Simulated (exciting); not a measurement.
# Electron–core-hole interaction in the O K spectrum of LaGaO3

How far do the exchange and direct terms reshape the O K edge of LaGaO3?

Program: exciting sodium. Level of theory: X-ray absorption, core-level Bethe-Salpeter equation, exchange and statically screened direct term, Tamm-Dancoff, all-electron LAPW+lo LDA. Results are calculated unless marked as measured.

Report form: the programs' logs are mostly left out.

**1. Starting point**

It takes space group R-3c (No. 167, trigonal). The conventional cell has a = 5.543 Å, b = 5.543 Å, c = 13.433 Å, α = 90.00°, β = 90.00°, γ = 120.00°. Nearest to La lie 12 O at 2.47 to 3.08 Å. Nearest to Ga lie 6 O at 1.98 Å. Nearest to O lie 2 Ga at 1.98 Å and 4 La at 2.47 to 3.08 Å. Farther neighbours and most contacts between anions are not listed.

Coordinates:

```
La Ga O
1.0
     2.77145    1.60010    4.47760
    -2.77145    1.60010    4.47760
     0.00000   -3.20019    4.47760
La Ga O
2 2 6
Cartesian
  0.0000 0.0000 10.0746
  0.0000 0.0000 3.3582
  0.0000 0.0000 6.7164
  0.0000 0.0000 0.0000
  -1.2338 1.0631 5.5970
  1.5376 0.5370 5.5970
  -0.3038 -1.6001 5.5970
  1.2338 -1.0631 7.8358
  -1.5376 -0.5370 7.8358
  0.3038 1.6001 7.8358
```

Differences between curves are given as r.m.s. difference over r.m.s. height.

**2. The self-consistent potential**

The species files are the program's own, with muffin-tin radii set in the input.

File input.xml:

```
<input>
  <title>LaGaO3</title>
  <structure speciespath="." autormt="false" epslat="1.0e-5">
    <crystal>
      <basevect>5.2372814671 3.0237458648 8.4614376941</basevect>
      <basevect>-5.2372814671 3.0237458648 8.4614376941</basevect>
      <basevect>0.0000000000 -6.0474917298 8.4614376941</basevect>
    </crystal>
    <species speciesfile="La.xml" rmt="2.310">
      <atom coord="0.7500000000 0.7500000000 0.7500000000"/>
      <atom coord="0.2500000000 0.2500000000 0.2500000000"/>
    </species>
    <species speciesfile="Ga.xml" rmt="2.100">
      <atom coord="0.5000000000 0.5000000000 0.5000000000"/>
      <atom coord="0.0000000000 0.0000000000 0.0000000000"/>
    </species>
    <species speciesfile="O.xml" rmt="1.523">
      <atom coord="0.3048000000 0.7500000000 0.1952000000"/>
      <atom coord="0.7500000000 0.1952000000 0.3048000000"/>
      <atom coord="0.1952000000 0.3048000000 0.7500000000"/>
      <atom coord="0.6952000000 0.2500000000 0.8048000000"/>
      <atom coord="0.2500000000 0.8048000000 0.6952000000"/>
      <atom coord="0.8048000000 0.6952000000 0.2500000000"/>
    </species>
  </structure>
  <groundstate do="fromscratch" xctype="LDA_PW" ngridk="3 3 3" rgkmax="6.5" gmaxvr="14" nempty="8" swidth="0.001" maxscl="100" epsengy="1e-5"/>
</input>
```

On the command line:

```sh
$ OMP_NUM_THREADS=1 mpirun -n 2 exciting
```

Run time: 2.8 min. Hardware: 2 MPI ranks of Arm Neoverse V2, shared host.

The mesh shows a gap of 3.49 eV. Core levels (Dirac, from the valence top):

```
atom  level  energy (eV)
   O  1s1/2       -500.0
```

**3. A richer basis for the empty states**

Each species file gets more local orbitals, built from u and its energy derivative at 0.15 Ha and u at 0.9 Ha.

input.xml is that of step 2.

File SPECIES.xml, added lines:

```
<lo l="L">  <!-- L = 0, 1, 2, and 3 from Cs on -->
  <wf matchingOrder="0" trialEnergy="0.1500" searchE="false"/>
  <wf matchingOrder="1" trialEnergy="0.1500" searchE="false"/>
  <wf matchingOrder="0" trialEnergy="0.9000" searchE="false"/>
</lo>
```

On the command line:

```sh
$ OMP_NUM_THREADS=1 mpirun -n 2 exciting
```

Elapsed: 3.3 min, on 2 MPI ranks.

Against the first ground state the total energy moves by -4 meV an atom and the gap by 0.00 eV.

**4. Screening, kernels and BSE for O atom 5**

The absorber has 2 Ga at 1.98 Å (bent, 162°, site symmetry 2).

input.xml, as its differences from that of step 3:

```diff
@@ -25,3 +25,20 @@
   </structure>
-  <groundstate do="fromscratch" xctype="LDA_PW" ngridk="3 3 3" rgkmax="6.5" gmaxvr="14" nempty="8" swidth="0.001" maxscl="100" epsengy="1e-5"/>
+  <groundstate do="skip" xctype="LDA_PW" ngridk="3 3 3" rgkmax="6.5" gmaxvr="14" nempty="8" swidth="0.001" maxscl="100" epsengy="1e-5"/>
+  <xs xstype="BSE" ngridk="2 2 2" ngridq="2 2 2" vkloff="0.097 0.273 0.493" rgkmax="6.5" nempty="68" gqmax="3" lmaxapwwf="5" lmaxemat="2" broad="0.01654" tevout="true">
+    <energywindow intv="18.058 19.675" points="439"/>
+    <screening screentype="full" nempty="97"/>
+    <BSE xas="true" xasspecies="3" xasatom="1" xasedge="K" bsetype="singlet" nstlxas="1 64"/>
+    <qpointset>
+      <qpoint>0 0 0</qpoint>
+    </qpointset>
+    <plan>
+      <doonly task="xsgeneigvec"/>
+      <doonly task="writepmatxs"/>
+      <doonly task="scrgeneigvec"/>
+      <doonly task="scrwritepmat"/>
+      <doonly task="screen"/>
+      <doonly task="scrcoulint"/>
+      <doonly task="exccoulint"/>
+    </plan>
+  </xs>
 </input>
```

File input.xml for the last start (plan only):

```
  <plan>
    <doonly task="bse"/>
  </plan>
```

On the command line:

```sh
$ OMP_NUM_THREADS=1 mpirun -n 2 exciting
$ OMP_NUM_THREADS=2 exciting
```

Elapsed: 10 min, on 2 MPI ranks.

Wall time by task: xsgeneigvec 20 s, writepmatxs 8.7 s, scrgeneigvec 24 s, scrwritepmat 8.5 s, screen 1.8 min, scrcoulint 1.9 min, exccoulint 5.5 min, bse 2.7 s.

The O K spectrum of O atom 5 (energy from the Kohn–Sham onset, core level to the lowest empty state found on the meshes used, 503.38 eV; the ground-state mesh sets it, and the shifted mesh has its lowest transition 0.69 eV above it; Im ε scaled to the maximum of the singlet run; cut below the end of the band set):

```
E (eV)  isotropic  ε ⊥ c  ε ∥ c
  -4.0       0.02   0.02   0.02
  -3.5       0.02   0.02   0.02
  -3.0       0.03   0.03   0.03
  -2.5       0.04   0.04   0.04
  -2.0       0.05   0.05   0.05
  -1.5       0.08   0.07   0.08
  -1.0       0.13   0.13   0.15
  -0.5       0.29   0.27   0.33
   0.0       0.49   0.48   0.50
   0.5       0.55   0.54   0.58
   1.0       0.67   0.66   0.69
   1.5       0.97   1.00   0.92
   2.0       0.87   0.92   0.78
   2.5       0.71   0.73   0.68
   3.0       0.58   0.56   0.63
   3.5       0.42   0.40   0.45
   4.0       0.32   0.31   0.33
   4.5       0.24   0.24   0.23
   5.0       0.19   0.20   0.19
   5.5       0.23   0.24   0.22
   6.0       0.30   0.30   0.29
   6.5       0.42   0.42   0.41
   7.0       0.46   0.46   0.46
   7.5       0.48   0.50   0.44
   8.0       0.44   0.44   0.43
   8.5       0.35   0.35   0.36
   9.0       0.25   0.25   0.25
   9.5       0.25   0.25   0.26
  10.0       0.31   0.30   0.32
  10.5       0.26   0.26   0.27
  11.0       0.24   0.24   0.25
  11.5       0.27   0.27   0.27
  12.0       0.23   0.24   0.22
  12.5       0.17   0.18   0.15
  13.0       0.13   0.13   0.11
  13.5       0.10   0.11   0.10
  14.0       0.09   0.09   0.09
  14.5       0.08   0.08   0.07
  15.0       0.08   0.08   0.07
  15.5       0.10   0.10   0.10
  16.0       0.12   0.11   0.13
  16.5       0.12   0.11   0.14
  17.0       0.13   0.12   0.16
  17.5       0.13   0.11   0.17
  18.0       0.11   0.09   0.14
  18.5       0.10   0.09   0.13
  19.0       0.10   0.09   0.14
  19.5       0.12   0.09   0.16
  20.0       0.12   0.10   0.16
  20.5       0.10   0.09   0.12
  21.0       0.10   0.10   0.10
```

Maxima (height): 1.6 eV (1.00), 7.4 eV (0.48), 10.0 eV (0.31), 11.5 eV (0.27) and 17.3 eV (0.13).

The Hamiltonian has 1024 rows. The lowest groups of eigenvalues and the brightest ones, on the scale above (the program counts from the shifted mesh's onset, 0.69 eV higher). Core spinors bring spin-forbidden partners, so dark means forbidden by spin or by symmetry, and the shifted mesh splits states that symmetry would keep together:

```
energy (eV)  states within 10 meV  relative strength
     -0.341                     2               0.49
     -0.247                     3               0.13
     -0.236                     1               0.17
     -0.182                     2               0.17
     -0.164                     2               0.14
     -0.095                     2              0.013
      1.184                     2               0.54
      1.388                     1               0.86
      1.525                     1               0.99
      1.657                     2               0.69
      1.698                     1               1.00
      6.354                     2               0.50
      7.999                     2               0.52
```

**5. Independent particles**

input.xml, as its differences from that of step 4:

```diff
@@ -29,3 +29,3 @@
     <screening screentype="full" nempty="97"/>
-    <BSE xas="true" xasspecies="3" xasatom="1" xasedge="K" bsetype="singlet" nstlxas="1 64"/>
+    <BSE xas="true" xasspecies="3" xasatom="1" xasedge="K" bsetype="IP" nstlxas="1 64"/>
     <qpointset>
@@ -34,9 +34,3 @@
     <plan>
-      <doonly task="xsgeneigvec"/>
-      <doonly task="writepmatxs"/>
-      <doonly task="scrgeneigvec"/>
-      <doonly task="scrwritepmat"/>
-      <doonly task="screen"/>
-      <doonly task="scrcoulint"/>
-      <doonly task="exccoulint"/>
+      <doonly task="bse"/>
     </plan>
```

On the command line:

```sh
$ OMP_NUM_THREADS=2 exciting
```

Elapsed: 3 s, on 2 threads.

Maxima (height): 4.2 eV (0.66), 9.3 eV (0.53), 11.1 eV (0.52), 12.7 eV (0.42) and 18.0 eV (0.18); 1 lower ones aren't listed. The spectrum differs from the singlet run by 70 % r.m.s. Moving the earlier curve by +2.2 eV leaves 33 %. The highest maximum lies at 4.2 eV (0.66), against 1.6 eV (1.00).

**6. Exchange alone**

input.xml, as its differences from that of step 5:

```diff
@@ -29,3 +29,3 @@
     <screening screentype="full" nempty="97"/>
-    <BSE xas="true" xasspecies="3" xasatom="1" xasedge="K" bsetype="IP" nstlxas="1 64"/>
+    <BSE xas="true" xasspecies="3" xasatom="1" xasedge="K" bsetype="RPA" nstlxas="1 64"/>
     <qpointset>
```

On the command line:

```sh
$ OMP_NUM_THREADS=2 exciting
```

Elapsed: 4.5 s, on 2 threads.

Maxima (height): 4.3 eV (0.65), 9.4 eV (0.53), 11.1 eV (0.54), 12.8 eV (0.42) and 18.0 eV (0.18); 1 lower ones aren't listed. The spectrum differs from the independent-particle run by 3 % r.m.s.

**7. Broadening**

Changed against the first singlet run: half width (eV) from 0.45 to 0.11.

input.xml, as its differences from that of step 6:

```diff
@@ -26,6 +26,6 @@
   <groundstate do="skip" xctype="LDA_PW" ngridk="3 3 3" rgkmax="6.5" gmaxvr="14" nempty="8" swidth="0.001" maxscl="100" epsengy="1e-5"/>
-  <xs xstype="BSE" ngridk="2 2 2" ngridq="2 2 2" vkloff="0.097 0.273 0.493" rgkmax="6.5" nempty="68" gqmax="3" lmaxapwwf="5" lmaxemat="2" broad="0.01654" tevout="true">
-    <energywindow intv="18.058 19.675" points="439"/>
+  <xs xstype="BSE" ngridk="2 2 2" ngridq="2 2 2" vkloff="0.097 0.273 0.493" rgkmax="6.5" nempty="68" gqmax="3" lmaxapwwf="5" lmaxemat="2" broad="0.00404" tevout="true">
+    <energywindow intv="18.058 19.675" points="1199"/>
     <screening screentype="full" nempty="97"/>
-    <BSE xas="true" xasspecies="3" xasatom="1" xasedge="K" bsetype="RPA" nstlxas="1 64"/>
+    <BSE xas="true" xasspecies="3" xasatom="1" xasedge="K" bsetype="singlet" nstlxas="1 64"/>
     <qpointset>
```

On the command line:

```sh
$ OMP_NUM_THREADS=2 exciting
```

Elapsed: 4.5 s, on 2 threads.

The spectrum differs from the singlet run by 30 % r.m.s. The highest maximum lies at 1.7 eV (1.83), against 1.6 eV (1.00). Only the width of each line changes; the area stays. A table step wider than the lines misses their tops.

```
E (eV)  first run  this run
  -3.0       0.03      0.01
  -2.0       0.05      0.01
  -1.0       0.13      0.04
   0.0       0.49      0.56
   1.0       0.67      0.50
   2.0       0.87      0.81
   3.0       0.58      0.70
   4.0       0.32      0.28
   5.0       0.19      0.07
   6.0       0.30      0.24
   7.0       0.46      0.51
   8.0       0.44      0.62
   9.0       0.25      0.16
  10.0       0.31      0.43
  11.0       0.24      0.20
  12.0       0.23      0.24
  13.0       0.13      0.09
  14.0       0.09      0.07
  15.0       0.08      0.03
  16.0       0.12      0.12
  17.0       0.13      0.16
  18.0       0.11      0.10
  19.0       0.10      0.10
  20.0       0.12      0.14
  21.0       0.10      0.12
```

**8. Coarser mesh**

Changed against the first singlet run: k mesh from 2×2×2 to 1×1×1.

input.xml, as its differences from that of step 7:

```diff
@@ -26,4 +26,4 @@
   <groundstate do="skip" xctype="LDA_PW" ngridk="3 3 3" rgkmax="6.5" gmaxvr="14" nempty="8" swidth="0.001" maxscl="100" epsengy="1e-5"/>
-  <xs xstype="BSE" ngridk="2 2 2" ngridq="2 2 2" vkloff="0.097 0.273 0.493" rgkmax="6.5" nempty="68" gqmax="3" lmaxapwwf="5" lmaxemat="2" broad="0.00404" tevout="true">
-    <energywindow intv="18.058 19.675" points="1199"/>
+  <xs xstype="BSE" ngridk="1 1 1" ngridq="1 1 1" vkloff="0.097 0.273 0.493" rgkmax="6.5" nempty="68" gqmax="3" lmaxapwwf="5" lmaxemat="2" broad="0.01654" tevout="true">
+    <energywindow intv="18.058 19.675" points="439"/>
     <screening screentype="full" nempty="97"/>
@@ -34,3 +34,9 @@
     <plan>
-      <doonly task="bse"/>
+      <doonly task="xsgeneigvec"/>
+      <doonly task="writepmatxs"/>
+      <doonly task="scrgeneigvec"/>
+      <doonly task="scrwritepmat"/>
+      <doonly task="screen"/>
+      <doonly task="scrcoulint"/>
+      <doonly task="exccoulint"/>
     </plan>
```

File input.xml for the last start (plan only):

```
  <plan>
    <doonly task="bse"/>
  </plan>
```

On the command line:

```sh
$ OMP_NUM_THREADS=2 exciting
$ OMP_NUM_THREADS=2 exciting
```

It took 99 s on 2 threads.

Wall time by task: xsgeneigvec 6.8 s, writepmatxs 6.5 s, scrgeneigvec 5.5 s, scrwritepmat 6.4 s, screen 11 s, scrcoulint 11 s, exccoulint 48 s, bse 1.6 s.

These settings are cheaper. Against the singlet run the r.m.s. difference is 26 %. The first bright state moves from -0.34 to -0.81 eV. The lowest bare transition of this run lies at 0.93 eV, against 0.69. A coarse mesh samples few band energies, and it inflates the long-range part of the attraction.

```
E (eV)  first run  this run
  -4.0       0.02      0.02
  -3.0       0.03      0.04
  -2.0       0.05      0.08
  -1.0       0.13      0.28
   0.0       0.49      0.51
   1.0       0.67      0.84
   2.0       0.87      0.80
   3.0       0.58      0.53
   4.0       0.32      0.18
   5.0       0.19      0.32
   6.0       0.30      0.45
   7.0       0.46      0.38
   8.0       0.44      0.26
   9.0       0.25      0.35
  10.0       0.31      0.19
  11.0       0.24      0.17
  12.0       0.23      0.16
  13.0       0.13      0.08
  14.0       0.09      0.06
  15.0       0.08      0.13
  16.0       0.12      0.15
  17.0       0.13      0.13
  18.0       0.11      0.07
  19.0       0.10      0.13
  20.0       0.12      0.14
  21.0       0.10      0.14
```

**9. From independent particles to the full kernel**

```
  level  curve passes 0.15 (eV)  highest maximum (eV)  its height
     IP                     0.9                   4.2        0.66
    RPA                     0.9                   4.3        0.65
singlet                    -0.9                   1.6        1.00
```

```
E (eV)    IP   RPA  singlet
  -3.0  0.01  0.01     0.03
  -2.0  0.02  0.02     0.05
  -1.0  0.02  0.02     0.13
   0.0  0.05  0.05     0.49
   1.0  0.18  0.17     0.67
   2.0  0.24  0.22     0.87
   3.0  0.50  0.47     0.58
   4.0  0.64  0.62     0.32
   5.0  0.44  0.45     0.19
   6.0  0.20  0.20     0.30
   7.0  0.25  0.25     0.46
   8.0  0.36  0.35     0.44
   9.0  0.50  0.48     0.25
  10.0  0.43  0.44     0.31
  11.0  0.52  0.53     0.24
  12.0  0.36  0.37     0.23
  13.0  0.40  0.41     0.13
  14.0  0.22  0.23     0.09
  15.0  0.14  0.15     0.08
  16.0  0.12  0.12     0.12
  17.0  0.16  0.16     0.13
  18.0  0.18  0.18     0.11
  19.0  0.14  0.14     0.10
  20.0  0.15  0.15     0.12
  21.0  0.17  0.17     0.10
```

**10. What came out**

* absorber and edge: O K, atom 5
* surroundings: 2 Ga at 1.98 Å (bent, 162°, site symmetry 2)
* first bright state: -0.34 eV from the Kohn–Sham onset, on this mesh
* highest maximum: 1.6 eV
* cost of the BSE run: 10 min on 2 MPI ranks of Arm Neoverse V2, shared host; the last task ran on as many threads

What this shows: Is a core exciton bound? Undecided on this mesh: the first bright state (over 5 % of the brightest) lies at -0.34 eV from the Kohn–Sham onset and at -1.03 eV from the lowest bare transition of its own mesh. Changing the half width (eV) from 0.45 to 0.11 alters the spectrum by 30 % r.m.s. Exchange alone changes the independent-particle spectrum by 3 % r.m.s. With 8 k points the binding energies are rough, and fine structure above the first lines is partly noise of the mesh. Exchange and the short-range direct term aren't converged in the kernel cutoff. The zero comes from the unshifted 3×3×3 ground-state mesh; it is exact only where the band minimum lies on that mesh. The Kohn–Sham onset, 503 eV, is no photon energy: the scale needs a rigid shift. Bands and screening come from semilocal DFT, whose small gap overscreens. Vibrations and energy-dependent lifetimes are left out. The structure is a published determination, not relaxed.

[Logs are printed without paths, hosts, clocks, repeated set-up lines and the standing remarks that a program may print on its own settings, such as how far it seeks lower states.]

[Hosts, paths, dates, database ids (printed as entryN), source tags and the programs' standing remarks are cut or masked in the printed files.]
